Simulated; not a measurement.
# Formation energy and levels of the antisite Ca_Mg (site 1) in CaMg3Si4O12 (C2)

Aim: at which Fermi levels does Ca_Mg (site 1) in CaMg3Si4O12 (C2) change its charge? The model is a cell of 80 host atoms with 1 Mg taken out and 1 Ca put in.

Calculated with an electronic-structure code; place-levels on PBEsol runs: charge-transition levels and formation energies with image-charge correction and potential alignment at the atomic sites.

Report form: the programs' logs are mostly left out.

## Step 1: Set-up

The cell holds 80 atoms: 5 Ca, 11 Mg, 16 Si and 48 O. Cell: a = 10.321 Å, b = 9.607 Å, c = 13.176 Å, α = 51.0°, β = 61.9°, γ = 82.7°. It derives from CaMg3Si4O12 (space group C2). Nearest the centre at fractional (0.548, 0.452, 0.548): Ca12 at 0.00 Å, O64 at 2.02 Å, O60 at 2.02 Å, O35 at 2.07 Å, O38 at 2.07 Å, O46 at 2.16 Å, O43 at 2.16 Å, Mg6 at 3.11 Å.

Known beforehand: the electronic dielectric constant, principal values (2.94, 2.96, 3.04), and the static one, principal values (7.02, 8.02, 8.51), from a response run on this crystal (DFPT, PBEsol) at that run's own cell.

The cell's shortest repeat is 9.6 Å.

## Step 2: Charge states

A transition level is the Fermi level at which two charge states cost the same, so each charge needs its own total energy, at its own relaxed structure.

Random displacements of about 0.05 Å break the site symmetry at the start, so that the relaxation can reach a distorted minimum if there is one. Forces are taken at one point at (¼, ¼, ¼). The cell holds 1 electron more than the neutral one, with a uniform background that keeps it neutral on the whole. The electron count is odd, so at least one spin is unpaired; this run locks the moment at 1 μB.

The sampling was tested on the host first: at the k-points planned (1x1x1 shifted 0.25 0.25 0.25) its energy lies 0.001 eV an atom from the dense-mesh value, under the bound of 0.02 eV set for this test; that bounds the host's error, not the defect's.

One state's input; the others differ in charge, spin, start and seed, and in occupations where the table says so.

qm1_M1.relax/input.yaml

```yaml
crystal:
  lattice:
    - [-1.56522574, 8.88673613, 5.01060885]
    - [8.16220748, 0.0, 5.06687067]
    - [9.72743322, 8.88673613, 0.05626182]
  atoms:
    - { symbol: Ca, position: [0.40057932, 0.09942068, 0.40057932] }
    - { symbol: Ca, position: [0.40057932, 0.09942068, 0.90057932] }
    - { symbol: Ca, position: [0.90057932, 0.59942068, 0.40057932] }
[... 2 atom lines left out ...]
    - { symbol: Mg, position: [0.20434025, 0.29565975, 0.70434025] }
    - { symbol: Mg, position: [0.70434025, 0.79565975, 0.20434025] }
[... 4 atom lines left out ...]
    - { symbol: Mg, position: [0.54814516, 0.45185484, 0.54814516] }
    - { symbol: Mg, position: [0.37229638, 0.62770362, 0.37229638] }
[... 5 atom lines left out ...]
    - { symbol: Si, position: [0.64703778, 0.84875196, 0.44414835] }
[... 2 atom lines left out ...]
    - { symbol: Si, position: [0.44414835, 0.06006191, 0.64703778] }
[... 4 atom lines left out ...]
    - { symbol: Si, position: [0.60340743, 0.40791398, 0.30247224] }
    - { symbol: Si, position: [0.60340743, 0.40791398, 0.80247224] }
[... 1 atom line left out ...]
    - { symbol: Si, position: [0.30247224, 0.68620635, 0.60340743] }
[... 1 atom line left out ...]
    - { symbol: Si, position: [0.80247224, 0.18620635, 0.60340743] }
[... 2 atom lines left out ...]
    - { symbol: O, position: [0.68391684, 0.7127018, 0.4063647] }
[... 2 atom lines left out ...]
    - { symbol: O, position: [0.4063647, 0.19701666, 0.68391684] }
[... 4 atom lines left out ...]
    - { symbol: O, position: [0.56554872, 0.54019463, 0.3446763] }
[... 2 atom lines left out ...]
    - { symbol: O, position: [0.3446763, 0.54958035, 0.56554872] }
[... 13 atom lines left out ...]
    - { symbol: O, position: [0.51344268, 0.40595329, 0.73249688] }
[... 3 atom lines left out ...]
    - { symbol: O, position: [0.73249688, 0.34810715, 0.51344268] }
[... 1 atom line left out ...]
    - { symbol: O, position: [0.45978569, 0.79368823, 0.55974129] }
[... 4 atom lines left out ...]
    - { symbol: O, position: [0.55974129, 0.18678478, 0.45978569] }
[... 8 atom lines left out ...]
    - { symbol: O, position: [0.6809872, 0.06410919, 0.78693546] }
  supercell: [1, 1, 1]
  defects: [{ substitution: { at: 11, symbol: Ca } }]
total_charge: -1
basis:
  ecutwfc: 420
  xc_grid: 2
hamiltonian:
  xc: pbesol
kpoints:
  mp_grid: { grid: [1, 1, 1], shift: [0.25, 0.25, 0.25] }
magnetization:
  spin_polarized: true
  initial_magnetization: 1
  spin_locking: { lock_magnetization: hard }
scf:
  occupations: { method: fixed }
  max_iter: 60
output:
  forces: true
  charged_corrections:
    epsilon: [[2.95, 0.0, 0.03], [0.0, 2.96, 0.0], [0.03, 0.0, 3.03]]
    static_epsilon: [[8.32, 0.0, -0.49], [0.0, 8.02, 0.0], [-0.49, 0.0, 7.21]]
relax:
  f_tol: 0.02
  max_steps: 80
  random_displacement: { amplitude: 0.05, seed: 351 }
checkpoint:
  write: "../qm1_M1.relax.run"
  compress: false
  write_wavefunctions: true
  write_every: 100000
```

On the command line:

```console
dft run input.yaml --threads 4 --pin off --max-ram 7536MiB --backend cpu --events-out ev --progress --plain --runs-dir out
```

Defect states can disperse in a cell of this size, so the energy is taken again at a 2×2×2 shifted mesh, on the relaxed structure.

The run of this state that the levels use, under PBEsol:

qm1_M1.point/input.yaml

```yaml
crystal:
  checkpoint: "../qm1_M1.relax.run"
  host: checkpoint
total_charge: -1
basis:
  ecutwfc: 420
  xc_grid: 2
hamiltonian:
  xc: pbesol
kpoints:
  mp_grid: { grid: [2, 2, 2], shift: [0.5, 0.5, 0.5] }
magnetization:
  spin_polarized: true
  initial_magnetization: 1
  spin_locking: { lock_magnetization: hard }
scf:
  occupations: { method: fermi_dirac, width: 0.01 }
  max_iter: 60
output:
  forces: true
  eigenvalues: true
  charged_corrections:
    epsilon: [[2.95, 0.0, 0.03], [0.0, 2.96, 0.0], [0.03, 0.0, 3.03]]
    static_epsilon: [[8.32, 0.0, -0.49], [0.0, 8.02, 0.0], [-0.49, 0.0, 7.21]]
    defect_position: [0.548145, 0.451855, 0.548145]
  eigenstates: { localisation: true }
  populations: true
  efg: {}
  band_densities: [{ bands: [v1, v1] }, { bands: [c1, c1] }]
  write_density: true
  write_potential: true
  volumetric_format: npy
checkpoint:
  read: "../qm1_M1.relax.run"
  write: "../qm1_M1.point.run"
  compress: false
  write_wavefunctions: false
  write_every: 100000
```

Relaxations under PBEsol at one point at (¼, ¼, ¼); times on 4 threads of Arm Neoverse V2, shared host:

```tsv
charge	moment (μB)	occupations	outcome	steps	largest displacement against the far atoms (Å)	time
−1	1	fixed	converged	7	0.18	2.8 min
0	0	fixed	converged	6	0.18	72 s
+1	1	fixed	converged	6	0.19	4.6 min
```

Single points under PBEsol at a 2×2×2 shifted mesh; times on 4 threads of Arm Neoverse V2, shared host:

```tsv
charge	moment (μB)	occupations	outcome	time
−1	1	fermi-dirac	converged	4.3 min
0	0	fermi-dirac	converged	89 s
+1	1	fermi-dirac	converged	4.1 min
```

Distances (Å) from Ca12 to the nearest atoms after relaxation with PBEsol:

```tsv
charge	moment (μB)	1.	2.	3.	4.	5.	6.
−1	1	O 2.18	O 2.18	O 2.23	O 2.23	O 2.30	O 2.30
0	0	O 2.18	O 2.18	O 2.23	O 2.23	O 2.31	O 2.31
+1	1	O 2.19	O 2.19	O 2.24	O 2.24	O 2.30	O 2.30
```

## Step 3: Levels against the band edges, PBEsol

A charged cell interacts with its images and the background, and its potential has another zero than the host's. place-levels removes the first by a point-charge model, screened by the static dielectric constant since the ions have relaxed around the charge, and the second by comparing potentials at atoms far from the defect.

The host is a run of the defect-free crystal in the same cutoffs, grids and k-points, so that basis and sampling errors cancel in part in the differences. Its band edges come from a run of the primitive cell that searches the zone for them. The host is run in a cell of 40 atoms on a matching mesh. Chemical potentials are energies per atom of Mg (hcp) and Ca (fcc), run with the same functional and cutoff.

levels.point.yaml

```yaml
host:
  run: host.point.run
  levels_from: { run: edges.point.run }
states: [qm1_M1.point.run, q0.point.run, qp1_M1.point.run]
geometry_from:
  qm1_M1.point.run: qm1_M1.relax.run
  q0.point.run: q0.relax.run
  qp1_M1.point.run: qp1_M1.relax.run
  host.point.run: host.relax.run
chemical_potentials:
  Mg:
    energy: -1912.053531
    dataset: "<sha256 of the dataset>"
  Ca:
    energy: -1793.730512
    dataset: <sha256 of the dataset>
epsilon:
  - [2.95, 0.0, 0.03]
  - [0.0, 2.96, 0.0]
  - [0.03, 0.0, 3.03]
static_epsilon:
  - [8.32, 0.0, -0.49]
  - [0.0, 8.02, 0.0]
  - [-0.49, 0.0, 7.21]
vertical:
  - { from: qm1_M1.point.run, to: qm1_M1.point_neutral.run }
  - { from: qp1_M1.point.run, to: qp1_M1.point_neutral.run }
```

On the command line:

```console
dft place-levels levels.point.yaml -- --threads 4 --pin off --max-ram 7536MiB
```

Elapsed: 0.35 s, on 4 threads of Arm Neoverse V2, shared host.

Levels between the charges placed, in eV above the valence top:

```tsv
	gap (eV)	(+1/0)	(0/−1)
PBEsol	4.79	0.00	4.85
```

Corrections by state:

```tsv
charge	moment (μB)	image terms and alignment (eV)	band filling (eV)	ε used	over the lowest of its charge, as the program ranks them, band filling apart (eV)
+1	1.0	0.272	-0.193	principal values (7.02, 8.02, 8.51)	0.000
0	0.0	0.000	-	-	0.000
−1	1.0	0.063	-0.768	principal values (7.02, 8.02, 8.51)	0.000
```

The charged structures listed were also run neutral, and place-levels reads from each pair, by the potential or the spins, how wide the charge is by which they differ; that can be the carrier of either run.

```tsv
charge	rms radius (Å)	spread where it is widest against the cell (Å)	wide from (Å)	reading
+1	4.9	3.03	1.53	wide
−1	6.9	4.26	1.53	wide
```

The neutral runs of these pairs need not share the spin of the lowest neutral state, and very wide values only mean spread over the cell.

From the program's caveats on the states, each cut to its opening words:

- charge +1 (1 μB): it parts from the run at its places by a charge that spreads by about 3 Å along one vector (1.5 Å or more is wide), by its potential at epsilon [[2.95, 0, [...]
- charge +1 (1 μB): a band-filling correction moves a carrier to the host's band edge, which changes its energy by -0.193 eV
- charge −1 (1 μB): it parts from the run at its places by a charge that spreads by about 4.3 Å along one vector (1.5 Å or more is wide), by its potential at epsilon [[2.95, 0, [...]
- charge −1 (1 μB): a band-filling correction moves a carrier to the host's band edge, which changes its energy by -0.768 eV
- charge −1 (1 μB): its moments are held at its close (magnetization.spin_locking), by a field of 0.210 eV a Bohr magneton, and its energy and levels are of the state that this [...]

Formation energies (eV), elemental references (Δμ(Mg) = 0.00 eV, Δμ(Ca) = 0.00 eV):

```tsv
charge	Fermi level at the valence top	at the conduction bottom
+1	-0.21	4.59
0	-0.21	-0.21
−1	4.64	-0.15
```

## Step 4: Effect of the sampling

The relaxations' own energies give the levels at their sampling, for comparison.

levels.relax_mesh.yaml

```yaml
host:
  run: host.relax.run
  levels_from: { run: edges.relax.run }
states: [qm1_M1.relax.run, q0.relax.run, qp1_M1.relax.run]
chemical_potentials:
  Mg:
    energy: -1912.053531
    dataset: "<sha256 of the dataset>"
  Ca:
    energy: -1793.730512
    dataset: <sha256 of the dataset>
```

On the command line:

```console
dft place-levels levels.relax_mesh.yaml -- --threads 4 --pin off --max-ram 7536MiB
```

The job ended after 0.12 s (4 threads).

Levels between neighbouring charges, in eV above the valence top:

```tsv
	gap (eV)	(+1/0)	(0/−1)
one point at (¼, ¼, ¼)	4.79	0.00	4.85
a 2×2×2 shifted mesh	4.79	0.00	4.85
```

Going from one point at (¼, ¼, ¼) to a 2×2×2 shifted mesh moves formation energies against the elements by up to 0.00 eV; band-filling terms, which differ between samplings, are in these energies.

## Step 5: What a wrong or other choice does

In this try the input is made faulty on purpose, to show what that does.

Another version of the file is tried.

levels.try0.yaml is levels.point.yaml with these lines changed:

```diff
-  run: host.point.run
+  run: qm1_M1.point.run
```

On the command line:

```console
dft place-levels levels.try0.yaml -- --threads 4 --pin off --max-ram 7536MiB
```

Elapsed: 0.01 s, on 4 threads of Arm Neoverse V2, shared host.

The change: a defect cell named as host.

The command refused this file.

## Step 6: Results

| Quantity | Value |
| --- | --- |
| gap of the host | 4.79 eV (PBEsol) |
| level (plus 1/0) | 0.00 eV above the valence top (-0.19 eV above the valence top without the band-filling term) |
| level (0/minus 1) | 4.85 eV above the valence top, past the conduction bottom (5.61 eV above the valence top without the band-filling term) |
| lowest of the charges placed, just above the valence top (0.02 eV) | 0 |
| lowest of the charges placed, just below the conduction bottom (0.02 eV) | 0 |
| lowest formation energy at mid-gap of the charges run, elemental references | -0.21 eV |

**Reading.** Of the charges placed (−1, 0 and +1), 0 is the lowest from 0.02 eV above the valence top to 0.02 eV below the conduction bottom, a gap of 4.79 eV. States placed: +1 at 1 μB; 0 at 0 μB; −1 at 1 μB. Other spin states or structures, where not listed, weren't placed. The program finds carriers beyond a band edge of the host and adds a band-filling term at charge −1 (-0.77 eV) and +1 (-0.19 eV); steps to such a charge show no bound level, and a defect level inside a band would be read the same way. The lowest formation energy (elemental references) is negative across the gap, so the defect would form by itself: these chemical potentials lie beyond what competing compounds allow, or the host is unstable against it. Going from one point at (¼, ¼, ¼) to a 2×2×2 shifted mesh moves formation energies against the elements by up to 0.00 eV; band-filling terms, which differ between samplings, are in these energies. Limits: PBEsol makes the gap too small and tends to spread out bound carriers; where a gas molecule sets a chemical potential or the host's formation energy, its binding is uncorrected.

[Logs are printed without paths, hosts, clocks, repeated set-up lines and the standing remarks that a program may print on its own settings, such as how far it seeks lower states.]

[Hosts, paths, dates, database ids (printed as entryN), source tags and the programs' standing remarks are cut or masked in the printed files.]

[Where a table of states has a column of steps, it counts the stored structures, which are thinned; the runs took as many ionic steps or more.]

[A defect's name tells the site on which it was built; relaxed atoms can leave that site.]

[For some hosts the program warned that the k-mesh of the response run may be too coarse for force constants and the static dielectric constant; such warnings are not shown here.]
